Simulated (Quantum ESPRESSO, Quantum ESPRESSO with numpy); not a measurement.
Records of electronic-structure calculations.

```cif
data_mgs
_symmetry_space_group_name_H-M 'Fm-3m'
_symmetry_Int_Tables_number 225
_cell_length_a 5.2033
_cell_length_b 5.2033
_cell_length_c 5.2033
_cell_angle_alpha 90.000
_cell_angle_beta 90.000
_cell_angle_gamma 90.000
_cell_volume 140.88
loop_
_atom_site_label
_atom_site_type_symbol
_atom_site_symmetry_multiplicity
_atom_site_Wyckoff_symbol
_atom_site_fract_x
_atom_site_fract_y
_atom_site_fract_z
_atom_site_occupancy
Mg1 Mg 4 a 0.00000 0.00000 0.00000 1
S1 S 4 b 0.50000 0.00000 0.00000 1
_calc_subject 'MgS (Niningerite): band edges, effective masses and transport'
_calc_method 'DFT PBEsol, scalar-relativistic, plane waves, PseudoDojo norm-conserving pseudopotentials'
_calc_program 'Quantum ESPRESSO 7.5 and Quantum ESPRESSO with numpy post-processing'
_calc_settings_of_one_run 'cutoff 84 Ry, 8×8×8 k-mesh, fixed occupations, 16 bands'
_calc_cost '4 runs, 86 s in all on 4 MPI ranks of Arm Neoverse V1, shared host (the runs of this entry)'
_calc_notes 'Semilocal functionals usually give gaps that are too small, and light masses that are too light along with them. Without spin–orbit coupling the valence top is threefold; the coupling would split off one band and change the heavy-hole masses.'
_calc_gap '2.703 eV, indirect'
_calc_valence_band_maximum 'Γ'
_calc_conduction_band_minimum 'X'
_calc_electron_masses_m '0.289, 0.289, 0.527'
_calc_electron_valleys '3'
_calc_hole_masses_along_100_from_the_top_branch_down_m '0.934, 0.934, 0.243'
_calc_hole_masses_along_111_from_the_top_branch_down_m '2.36, 2.36, 0.185'
_calc_seebeck_coefficient_at_300_k_n_type_1e19_cm_minus3_x_y_z '-262, -262, -262 µV/K'
_calc_seebeck_coefficient_at_300_k_p_type_1e19_cm_minus3_x_y_z '462, 462, 462 µV/K'
```

[Launcher and loader lines and one remark on files are left out of these logs.]

[Logs are printed without paths, hosts, clocks, repeated set-up lines and the standing remarks that a program may print on its own settings, such as how far it seeks lower states.]

[Hosts, paths, dates, database ids (printed as entryN), source tags and the programs' standing remarks are cut or masked in the printed files.]
